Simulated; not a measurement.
**YZn (Fm-3m): following an unstable mode**

Aim: this structure of YZn (Fm-3m) is to be tested for unstable modes, and one is followed downhill.

Calculated with an electronic-structure code; DFT PBEsol, scalar-relativistic, plane waves, PAW; PAW set soft_1.

### 1. Set-up

Symmetry: Fm-3m, No. 225, cubic system. Conventional cell: a = 5.830 Å, b = 5.830 Å, c = 5.830 Å, α = 90.00°, β = 90.00°, γ = 90.00°. Y has 6 Zn at 2.91 Å nearest. Nearest to Zn lie 6 Y at 2.91 Å. Farther neighbours are not listed.

### 2. Response at finite wavevector

The cell comes from relaxations at this level that are not shown. Stability and thermal properties need the whole zone. Linear response on a 4×4×4 q mesh gives force constants as far as a supercell of that size would.

The input, input.yaml:

```yaml
crystal:
  lattice:
    - [0.0, 2.9149133251, 2.9149133251]
    - [2.9149133251, 0.0, 2.9149133251]
    - [2.9149133251, 2.9149133251, 0.0]
  atoms:
    - { symbol: "Y", position: [0.0, 0.0, 0.0] }
    - { symbol: Zn, position: [0.5, 0.5, 0.5] }
kpoints:
  mp_grid: { grid: [12, 12, 12] }
hamiltonian:
  xc: pbesol
  pseudopotentials: { kind: paw, paw: { folder: soft_1 }, xc_functional: pbe }
scf:
  occupations: { method: methfessel_paxton, width: 0.2 }
output:
  eigenvalues: true
phonons:
  method: dfpt
  qmesh: [4, 4, 4]
  temperatures: { t_max: 1000, t_step: 50 }
  qpath:
    path:
      - [[0.0, 0.0, 0.0], [0.5, 0.0, 0.5], [0.625, 0.25, 0.625]]
      - [[0.375, 0.375, 0.75], [0.0, 0.0, 0.0], [0.5, 0.5, 0.5], [0.5, 0.25, 0.75], [0.5, 0.0, 0.5]]
    npoints: 10
```

Run with:

```console
$ dft run input.yaml --threads 4 --pin off --max-ram 10240MiB --backend cpu --events-out ev --progress --plain --runs-dir out
```

Numbers of over 12 decimals in the logs are rounded to 6 here.

Output:

```text
Engine: dft, aarch64-unknown-linux-gnu
Pseudopotentials: kind: paw
Pseudopotential: Y, paw, valence charge 11, recommended cutoff 420 eV (normal), soft_1/Y.paw
Pseudopotential: Zn, paw, valence charge 12, recommended cutoff 420 eV (normal), soft_1/Zn.paw
Functional definition: PBEsol
  exchange = pbesol_x
  correlation = pbesol_c
Crystal: 2 atoms, lattice volume = 49.534 Å³
Basis set: ecut = 420 eV, 941 PW (Γ), exchange–correlation on 60×60×60 points (8 copies of the dense FFT grid, shifted against one another)
Bands: 16, of which v1, the nominal top of the filled ones, is band 12 counted from 1 (11 counted from 0)
Symmetry: 48 space group operations
k-points: 72 of 1728
Non-local potential: Y, projectors of the file, l = 0: 3, l = 1: 2, l = 2: 2, l = 3: 1
Non-local potential: Zn, projectors of the file, l = 0: 2, l = 1: 2, l = 2: 3, l = 3: 1
PAW form: soft (Blöchl's): semilocal exchange-correlation on the pseudo side does not see the compensation charge
PAW frozen core: Y, regenerated for the run's functional, and the local potential with it (the file was generated under x = pbe(κ = 0.804, μ = 0.219515), c = pbe(β = 0.066725))
PAW frozen core: Zn, regenerated for the run's functional, and the local potential with it (the file was generated under x = pbe(κ = 0.804, μ = 0.219515), c = pbe(β = 0.066725))
PAW one-centre angular grid: Y, 590 points (default); XC on 64 Gauss nodes
PAW one-centre angular grid: Zn, 590 points (default); XC on 64 Gauss nodes
Initial density: superposition of atomic densities (chi_scale 0.1, normalization cell, long waves kept (reshape's long-wave potential 0.00 eV rms))
Initial wavefunctions: pseudopotential atomic-orbital guess
Functional: x = pbesol(κ = 0.804, μ = 0.123457), c = pbesol(β = 0.046)
SCF iter   1: F=—  HF=-7076.818146 eV  |F-HF|=—  |Δ(HF+E_count)|=         —  Δρ=8.80e-2  dr2=2.95e0  ethr=3.10e-3  ⟨swp⟩=4.9  Hψ=6008  notcnv=0
preconditioner: auto → Kerker (q_TF=auto, 2.401 Å⁻¹)  [metal: Δε(μ)=0.002 eV  Ē_g=11.839 eV  σ=0.200 eV  W_gap=0.01  n_scr=14 (ndim 8)  ℏωp=24.2 eV  f_vac=0.000  D(μ)=2.15/eV (n_scr^D=14)]
SCF iter   2: F=—  HF=-7076.288757 eV  |F-HF|=—  |Δ(HF+E_count)|=   5.29e-1  S|Δr|=    0.00e0  Δρ=3.35e-2  dr2=1.90e-1  ethr=3.10e-3  ⟨swp⟩=2.1  Hψ=2592  notcnv=0  defer=7
SCF iter   3: F=—  HF=-7076.125488 eV  |F-HF|=—  |Δ(HF+E_count)|=   1.63e-1  S|Δr|=    0.00e0  Δρ=1.18e-2  dr2=1.10e-1  ethr=8.25e-4  ⟨swp⟩=2.0  Hψ=2555  notcnv=0  defer=7
SCF iter   4: F=—  HF=-7076.099871 eV  |F-HF|=—  |Δ(HF+E_count)|=   2.56e-2  S|Δr|=    0.00e0  Δρ=6.13e-3  dr2=1.26e-2  ethr=4.76e-4  ⟨swp⟩=2.0  Hψ=2089  notcnv=0  defer=7
SCF iter   5: F=—  HF=-7076.103324 eV  |F-HF|=—  |Δ(HF+E_count)|=   3.45e-3  S|Δr|=    0.00e0  Δρ=2.61e-3  dr2=1.93e-3  ethr=5.47e-5  ⟨swp⟩=2.0  Hψ=1749  notcnv=0  defer=7
SCF iter   6: F=—  HF=-7076.102859 eV  |F-HF|=—  |Δ(HF+E_count)|=   4.64e-4  S|Δr|=    0.00e0  Δρ=3.87e-4  dr2=6.64e-5  ethr=8.38e-6  ⟨swp⟩=2.0  Hψ=2021  notcnv=0  defer=7
SCF iter   7: F=—  HF=-7076.102849 eV  |F-HF|=—  |Δ(HF+E_count)|=   1.01e-5  S|Δr|=    0.00e0  Δρ=1.75e-4  dr2=9.77e-6  ethr=2.89e-7  ⟨swp⟩=1.7  Hψ=1229  notcnv=0  defer=7
SCF iter   8: F=—  HF=-7076.102848 eV  |F-HF|=—  |Δ(HF+E_count)|=   1.35e-6  S|Δr|=    0.00e0  Δρ=1.99e-5  dr2=1.28e-7  ethr=4.25e-8  ⟨swp⟩=2.0  Hψ=1553  notcnv=0  defer=7
SCF iter   9: F=—  HF=-7076.102848 eV  |F-HF|=—  |Δ(HF+E_count)|=   1.71e-7  S|Δr|=    0.00e0  Δρ=8.36e-7  dr2=2.12e-10  ethr=5.56e-10  ⟨swp⟩=2.0  Hψ=1678  notcnv=0  defer=7
SCF iter  10: F=-7076.102848 eV  HF=-7076.102848 eV  |F-HF|=1.82e-12  |Δ(HF+E_count)|=  1.44e-10  S|Δr|=    0.00e0  Δρ=1.58e-7  dr2=7.09e-12  ethr=1.00e-12  ⟨swp⟩=4.5  Hψ=6015  notcnv=0
SCF 1 converged in 10 iterations: F = -7076.102848 eV  dr2 = 7.09e-12
  greatest PAW one-centre occupation: 0.992 electrons in one spin orbital (limit 2), on the Y atom at site 0 (counted from 0), in its partial waves of l = 0
phonons: the bands overlap, so this run is a metal and interpolates without the dipole-dipole term. If the crystal is really an insulator or semiconductor, its LO-TO splitting is missing
NSCF: frozen V_eff on 72 k-points
NSCF: frozen V_eff on 163 k-points
DFPT response loops at q = (0, 0, 0) (fractional): preconditioner auto → Kerker (q_TF=auto, 2.401 Å⁻¹) (partly filled bands, converged f_vac=0.000); β = 1.00, the filter's whole step (`scf.mixing.beta` (0.50) is not read by the response loops under this deck's `scf.mixing.preconditioner`; to damp them name `kerker` or `kerker_dos`, under which they read `scf.mixing.beta`, and type it under 1.00, their step now; both keys bind the ground state too); Broyden in place of MSR1
NSCF: frozen V_eff on 1872 k-points
DFPT response loops at q = (0, 0, 0.25) (fractional): mixed as the last ones told, above
NSCF: frozen V_eff on 952 k-points
DFPT response loops at q = (0, 0, -0.5) (fractional): mixed as the last ones told, above
NSCF: frozen V_eff on 1020 k-points
DFPT response loops at q = (0, 0.25, 0.25) (fractional): mixed as the last ones told, above
NSCF: frozen V_eff on 3456 k-points
DFPT response loops at q = (0, 0.25, -0.5) (fractional): mixed as the last ones told, above
NSCF: frozen V_eff on 1872 k-points
DFPT response loops at q = (0, 0.25, -0.25) (fractional): mixed as the last ones told, above
NSCF: frozen V_eff on 560 k-points
DFPT response loops at q = (0, -0.5, -0.5) (fractional): mixed as the last ones told, above
NSCF: frozen V_eff on 1020 k-points
DFPT response loops at q = (0.25, -0.5, -0.25) (fractional): mixed as the last ones told, above
SCF converged after 10 iterations
Stability not checked: this state was not tested for a lower state beside it, because cold or Methfessel-Paxton smearing, or corrected tetrahedra, fill the levels in a way that the test cannot read (fill_not_monotonic; see scf.lower_state_search)
Free energy (F): -7076.102848 eV
Harris-Foulkes:  -7076.102848 eV  (|F-HF|=1.82e-12)
Internal energy: -7076.103072 eV  (E = F + TS)
E sigma→0 (E₀):  -7076.102904 eV
Entropy (-TS):   0.000224 eV (0.112 meV/atom)
Fermi energy:    9.061016 eV
--- Per-component energies (eV) ---
  E_band       = -95.731896
  E_kinetic    = 463.362308
  E_local      = -2612.870070  (includes V_loc(G=0)·N_el)
  E_nonlocal   = 843.522066
  E_hartree    = 959.716362
  E_xc         = -254.873795
  E_vxc        = -256.023286  (∫ρ·V_xc dr)
  E_paw        = -4620.102003  (= ΣΔE_a)
  E_vpaw       = -453.155302  (= ΣTr[D̂ρ^β])
  E_aug_tail   = -0.000221  (compensation charges beyond the density's cutoff)
  E_ewald      = -1855.803849
  E_core_change = 0.946129  (= ΣΔE_core)
  E_smearing   = 0.000224  (= −TS)
  E_closure    = 0.000000  (closes the sum)
  Σ components = -7076.102848   (vs F -7076.102848, Δ=0.00e0)
--- Band table (eV; the first three rows and the last of 72) ---
  k-point 0: bands = [... 8 lower, 1.8877, 2.4518, 10.7636, 10.7636, 10.7636, 11.8484, 11.8484, 14.1806]
  k-point 1: bands = [... 8 lower, 1.8933, 2.5640, 10.5168, 10.7635, 10.7635, 11.5793, 11.5793, 13.9236]
  k-point 2: bands = [... 8 lower, 1.9086, 2.8944, 9.8596, 10.5139, 10.5139, 11.4122, 11.4122, 13.4758]
  k-point 71: bands = [... 8 lower, 2.0111, 5.2571, 8.4477, 8.4477, 9.0287, 12.9229, 12.9229, 13.2213]
--- Phonons (Γ-DFPT): 2 representative perturbations + reference (Σ response iterations 7) ---
  ASR residual: 1.303e-4 → 0.000e0 eV/Å²; symmetrization residual: 3.740e-6 eV/Å²
  ASR residual per site (eV/Å²): 2.13e-5 1.30e-4
  Γ frequencies (cm⁻¹): 0.00 0.00 0.00 155.59 155.59 155.59
--- Phonons (arbitrary-q DFPT): 8 irreducible q on the 4×4×4 mesh ---
  q = [0.0000, 0.0000, 0.0000] (star 1, of the zone-centre solve; hermiticity 2.23e-6, symmetrization 2.24e-12): -0.00 0.00 0.00 155.59 155.59 155.59
  q = [0.0000, 0.0000, 0.2500] (star 8, 2 solved perturbations on 936 of 1728 k-point pairs; hermiticity 1.64e-6, symmetrization 5.95e-13): 68.07 68.07 70.61 144.65 144.65 147.83
  q = [0.0000, 0.0000, -0.5000] (star 4, 2 solved perturbations on 476 of 1728 k-point pairs; hermiticity 8.82e-14, symmetrization 3.24e-13): 107.22 107.22 112.31 120.31 125.97 125.97
  q = [0.0000, 0.2500, 0.2500] (star 6, 4 solved perturbations in 1608 linear systems a pass and spin channel, the states on 510 of 1728 k-point pairs; hermiticity 3.00e-6, symmetrization 1.96e-13): -41.43 -41.43 105.21 133.13 159.28 159.28
  q = [0.0000, 0.2500, -0.5000] (star 24, 4 solved perturbations in 5328 linear systems a pass and spin channel, the states on 1728 of 1728 k-point pairs; hermiticity 2.77e-6, symmetrization 1.30e-13): 26.00 36.75 40.81 153.94 155.90 163.37
  q = [0.0000, 0.2500, -0.2500] (star 12, 4 solved perturbations in 2892 linear systems a pass and spin channel, the states on 936 of 1728 k-point pairs; hermiticity 1.39e-6, symmetrization 1.95e-13): -61.32 100.50 112.72 130.94 132.77 166.66
  q = [0.0000, -0.5000, -0.5000] (star 3, 4 solved perturbations in 886 linear systems a pass and spin channel, the states on 280 of 1728 k-point pairs; hermiticity 1.51e-6, symmetrization 7.36e-13): -64.07 -64.07 -62.51 167.25 167.25 175.02
  q = [0.2500, -0.5000, -0.2500] (star 6, 4 solved perturbations in 1544 linear systems a pass and spin channel, the states on 510 of 1728 k-point pairs; hermiticity 5.02e-7, symmetrization 2.81e-13): -70.46 -70.46 104.65 123.33 167.30 167.30
  sum rule: each row above includes the acoustic sum rule's correction from the zone centre's row sums; it moved no ω² by more than (0.74 cm⁻¹)²
  mesh force constants: q→R imaginary residual 7.87e-18; ASR residual 1.303e-4 → 0.000e0 eV/Å²; symmetrization residual 6.217e-15 eV/Å²
  interpolated dispersion: 62 rows × 6 modes
  density of states and harmonic sums: on the 20×20×20 q-mesh, interpolated from the force constants of a 4×4×4 supercell (no non-analytic term)
  largest difference from the sums on the solved wave vectors: F 1.08e-1 eV, S 1.40e-4 and C_V 3.29e-5 eV/K
  zero-point energy: 0.036712 eV/cell   skipped modes (ω ≤ 0): 295, of them read as no rigid motion or as one in doubt: 292 (1.117e0 modes/cell left out, lowest -70.46 cm⁻¹)   left out of the sums: 1.86e-1 of the cell's modes: C_V's classical limit lies that fraction below 3 k_B per atom; for a crystal, a wire or a layer, F and S can be off by more, and a phonons.interpolated_qmesh denser along its periods is the remedy for the sampling
```

The job ended after 5.8 min (4 threads of Arm Neoverse V1, shared host; peak memory 3.3 GiB; 23 min of CPU time).

Numbers from this step:

```
volume per atom                                         : 24.77 Å³
gap on the k-mesh                                       : 0 eV
sum-rule residual before enforcement                    : 1.30e-4 eV/Å²
lowest frequency on the path                            : -70.48 cm⁻¹
point group                                             : m-3m
highest frequency on the path or at a solved wavevector : 175.0 cm⁻¹
highest optical mode at the zone centre (no LO-TO term) : 155.6 cm⁻¹
lowest optical zone-centre mode                         : 155.6 cm⁻¹
lowest mode on the q mesh (acoustic modes at Γ apart)   : -70.46 cm⁻¹
```

Frequencies (cm⁻¹) solved at each irreducible wavevector; negative means imaginary. Frequencies by wavevector, by row:

| q in reciprocal lattice units | star | mode 1 | mode 2 | mode 3 | mode 4 | mode 5 | mode 6 |
| --- | --- | --- | --- | --- | --- | --- | --- |
| 0 0 0 | 1 | 0 | 0 | 0 | 155.6 | 155.6 | 155.6 |
| 0 0 0.25 | 8 | 68.1 | 68.1 | 70.6 | 144.7 | 144.7 | 147.8 |
| 0 0 -0.5 | 4 | 107.2 | 107.2 | 112.3 | 120.3 | 126 | 126 |
| 0 0.25 0.25 | 6 | -41.4 | -41.4 | 105.2 | 133.1 | 159.3 | 159.3 |
| 0 0.25 -0.5 | 24 | 26 | 36.8 | 40.8 | 153.9 | 155.9 | 163.4 |
| 0 0.25 -0.25 | 12 | -61.3 | 100.5 | 112.7 | 130.9 | 132.8 | 166.7 |
| 0 -0.5 -0.5 | 3 | -64.1 | -64.1 | -62.5 | 167.2 | 167.2 | 175 |
| 0.25 -0.5 -0.25 | 6 | -70.5 | -70.5 | 104.7 | 123.3 | 167.3 | 167.3 |

Interpolated from a 4×4×4 q mesh. Phonon branches along the path, in cm⁻¹:

| point | branch 1 | branch 2 | branch 3 | branch 4 | branch 5 | branch 6 |
| --- | --- | --- | --- | --- | --- | --- |
| Γ | 0 | 0 | 0 | 156 | 156 | 156 |
| halfway | -41 | -41 | 105 | 133 | 159 | 159 |
| X | -64 | -64 | -62 | 167 | 167 | 175 |
| halfway | -64 | -54 | -53 | 164 | 164 | 174 |
| U | -67 | 18 | 33 | 156 | 157 | 171 |
| jump to K | -67 | 18 | 33 | 156 | 157 | 171 |
| halfway | -48 | 101 | 104 | 128 | 137 | 162 |
| Γ | 0 | 0 | 0 | 156 | 156 | 156 |
| halfway | 68 | 68 | 71 | 145 | 145 | 148 |
| L | 107 | 107 | 112 | 120 | 126 | 126 |
| halfway | 26 | 26 | 107 | 126 | 158 | 161 |
| W | -70 | -70 | 105 | 123 | 167 | 167 |
| halfway | -68 | -66 | 31 | 155 | 166 | 172 |
| X | -64 | -64 | -62 | 167 | 167 | 175 |

The phonon branches as a text plot (rows in cm⁻¹):

```
    170 |         **************                        *********
    160 |*********     ****     *********            ****     *
    149 | **    *          *      ****   ****       **       *
    139 |   *               *** **           **    *        *
    129 |    ***               **              **********  *
    119 |                      *                 **      **
    109 |    ***             ****               ***********
     98 |                    ** *              *  *        *
     88 |   *   *           *    *            *    *
     78 |                   *                *      *
     68 |                  *      **        *       *       *
     57 |  *     *         *               *         *       *
     47 |                           *     *
     37 |                 *               *
     27 | *                          *   *            *
     16 |                 *          *  *
      6 |                *
     -4 |**                          ***
    -14 |  *                        *
    -24 |   *     **     *        **                          *
    -35 |    **         *        *                     *
    -45 |      **       *       *
    -55 |        ****  *       *                        *      *
    -65 |           ***********                          ********
         Γ           X  U|K            Γ         L        W     X
```

Symmetry leaves 8 wavevectors to solve. The lowest mode among them, the acoustic zeros apart, lies at q = (0.25, -0.5, -0.25) and is imaginary, 70.5i cm⁻¹, so the energy falls along it.

### 3. The mode frozen in, largest atomic shift 0 Å

The mode followed lies at q = (0.25, -0.5, -0.25) with frequency 70.5i cm⁻¹ and is 2-fold degenerate, the softest among the wavevectors solved. At small amplitude the distorted cell has space group no. 72 by a symmetry search on the positions. The undistorted cell that holds it gives the zero of energy on the same k mesh.

System of this step: YZn. It takes space group Fm-3m (No. 225, cubic). The conventional cell has a = 5.830 Å, b = 5.830 Å, c = 5.830 Å, α = 90.00°, β = 90.00°, γ = 90.00°. Nearest to Y lie 6 Zn at 2.91 Å. Zn has 6 Y at 2.91 Å nearest. Farther neighbours are not listed.

input.yaml, the sections that differ from step 2:

```yaml
crystal:
  lattice:
    - [0.0, 0.0, -5.8298266502]
    - [5.8298266502, 0.0, 0.0]
    - [2.9149133251, -5.8298266502, -2.9149133251]
  atoms:
    - { symbol: "Y", position: [0.75, 0.25, 0.5] }
    - { symbol: "Y", position: [0.25, 0.75, 0.5] }
    - { symbol: "Y", position: [0.5, 0.5, 0.0] }
    - { symbol: "Y", position: [0.0, 0.0, 0.0] }
    - { symbol: Zn, position: [0.5, 0.0, 0.0] }
    - { symbol: Zn, position: [0.0, 0.5, 0.0] }
    - { symbol: Zn, position: [0.25, 0.25, 0.5] }
    - { symbol: Zn, position: [0.75, 0.75, 0.5] }
kpoints:
  mp_grid: { grid: [8, 8, 8] }
output:
  forces: true
  stress: true
  eigenvalues: true
# hamiltonian, scf: as in step 2
# phonons: removed
```

Output:

```text
[...]
Crystal: 8 atoms, lattice volume = 198.138 Å³
Basis set: ecut = 420 eV, 3827 PW (Γ), exchange–correlation on 80×80×96 points (8 copies of the dense FFT grid, shifted against one another)
Bands: 56, of which v1, the nominal top of the filled ones, is band 46 counted from 1 (45 counted from 0)
Symmetry: 64 space group operations
[...]
k-points: 59 of 512
[...]
k-point 0: bands = [... 42 lower, 8.4476, 8.4476, 8.4476, 9.0282, 9.0282, 9.1115, 10.7637, 10.7637, ... 6 higher]
  k-point 1: bands = [... 42 lower, 8.3421, 8.6138, 8.6138, 9.1554, 9.3059, 9.3059, 10.6667, 10.7360, ... 6 higher]
  k-point 2: bands = [... 42 lower, 8.2898, 8.8244, 8.8244, 9.2852, 10.0277, 10.0277, 10.4159, 10.4423, ... 6 higher]
  k-point 58: bands = [... 42 lower, 7.0654, 7.0654, 9.0865, 9.0865, 9.0865, 9.0865, 9.3187, 9.3187, ... 6 higher]
[key lines of the parts left out:]
SCF converged after 9 iterations
Free energy (F): -28304.411257 eV
Fermi energy:    9.062408 eV
P = ⅓ Tr σ = -0.0197 GPa (-0.197 kbar)
```

Wall time 13 s (4 threads); peak memory 0.87 GiB.

Numbers from this step:

```
pressure                         : -0.01967 GPa
energy from the undistorted cell : 0 meV/atom
```

The run ends at a pressure of -0.02 GPa.

### 4. The mode frozen in, largest atomic shift 0.45 Å

The atoms are moved along the unstable eigenvector, the largest shift by 0.45 Å, with the cell fixed.

input.yaml, the sections that differ from step 3:

```yaml
crystal:
  lattice:
    - [0.0, 0.0, -5.8298266502]
    - [5.8298266502, 0.0, 0.0]
    - [2.9149133251, -5.8298266502, -2.9149133251]
  atoms:
    - { symbol: "Y", position: [0.8195140529, 0.25, 0.5] }
    - { symbol: "Y", position: [0.1804859471, 0.75, 0.5] }
    - { symbol: "Y", position: [0.4304859471, 0.5, 0.0] }
    - { symbol: "Y", position: [0.0695140529, 0.0, 0.0] }
    - { symbol: Zn, position: [0.5771892591, 0.0, 0.0] }
    - { symbol: Zn, position: [-0.0771892591, 0.5, 0.0] }
    - { symbol: Zn, position: [0.3271892591, 0.25, 0.5] }
    - { symbol: Zn, position: [0.6728107409, 0.75, 0.5] }
# kpoints, hamiltonian, scf, output: as in step 3
```

Output:

```text
[...]
Crystal: 8 atoms, lattice volume = 198.138 Å³
Basis set: ecut = 420 eV, 3827 PW (Γ), exchange–correlation on 80×80×96 points (8 copies of the dense FFT grid, shifted against one another)
Bands: 56, of which v1, the nominal top of the filled ones, is band 46 counted from 1 (45 counted from 0)
Symmetry: 8 space group operations
[...]
k-points: 95 of 512
[...]
k-point 0: bands = [... 42 lower, 8.3980, 8.5064, 8.5871, 9.0939, 9.1530, 9.2000, 10.5866, 10.5910, ... 6 higher]
  k-point 1: bands = [... 42 lower, 8.3022, 8.4808, 8.7247, 9.1778, 9.2920, 9.4682, 10.5046, 10.6387, ... 6 higher]
  k-point 2: bands = [... 42 lower, 8.2173, 8.6535, 8.8793, 9.2507, 9.7456, 10.1499, 10.2998, 10.3817, ... 6 higher]
  k-point 94: bands = [... 42 lower, 7.3675, 7.3675, 8.8882, 8.8882, 9.3905, 9.3905, 9.4843, 9.4843, ... 6 higher]
[key lines of the parts left out:]
SCF converged after 9 iterations
Free energy (F): -28304.785399 eV
Fermi energy:    9.139711 eV
P = ⅓ Tr σ = -1.8854 GPa (-18.854 kbar)
```

It took 21 s on 4 threads; peak memory 1.1 GiB.

This step gave:

```yaml
pressure: -1.885 GPa
energy_from_the_undistorted_cell: -46.80 meV/atom
```

The energy, extrapolated to zero smearing, is -46.80 meV/atom against the undistorted cell.

The run ends at a pressure of -1.89 GPa, with forces up to 0.33 eV/Å.

### 5. Energy along the mode, all amplitudes (two of the runs are shown above)

An imaginary frequency means negative curvature, so the energy should fall and then rise again as anharmonic terms take over.

Numbers from this step:

```
depth at the lowest point sampled  : 46.80 meV/atom
largest atomic shift at that point : 0.45 Å
```

Table of energy from the parent by largest atomic shift:

| largest atomic shift (Å) | energy from the parent (meV/atom) |
| --- | --- |
| 0.000 | 0 |
| 0.040 | -1.01 |
| 0.080 | -3.93 |
| 0.140 | -11.3 |
| 0.220 | -24.5 |
| 0.320 | -40.5 |
| 0.450 | -46.8 |
| 0.600 | -15.4 |

Displacement at unit largest shift by atom:

| atom | x (Å) | y (Å) | z (Å) | size |
| --- | --- | --- | --- | --- |
| Y1 | 0.00 | 0.00 | -0.90 | 0.90 |
| Y2 | 0.00 | 0.00 | 0.90 | 0.90 |
| Y3 | 0.00 | 0.00 | 0.90 | 0.90 |
| Y4 | 0.00 | 0.00 | -0.90 | 0.90 |
| Zn5 | 0.00 | 0.00 | -1.00 | 1.00 |
| Zn6 | 0.00 | 0.00 | 1.00 | 1.00 |
| Zn7 | 0.00 | 0.00 | -1.00 | 1.00 |
| Zn8 | 0.00 | 0.00 | 1.00 | 1.00 |

The lowest of the steps tried is at 0.45 Å, 46.8 meV/atom below the parent; the bottom of the well need not coincide with a step.

(Part 1 of 3 ends here.)

[Logs are printed without paths, hosts, clocks, repeated set-up lines and the standing remarks that a program may print on its own settings, such as how far it seeks lower states.]

[Hosts, paths, dates, database ids (printed as entryN), source tags and the programs' standing remarks are cut or masked in the printed files.]
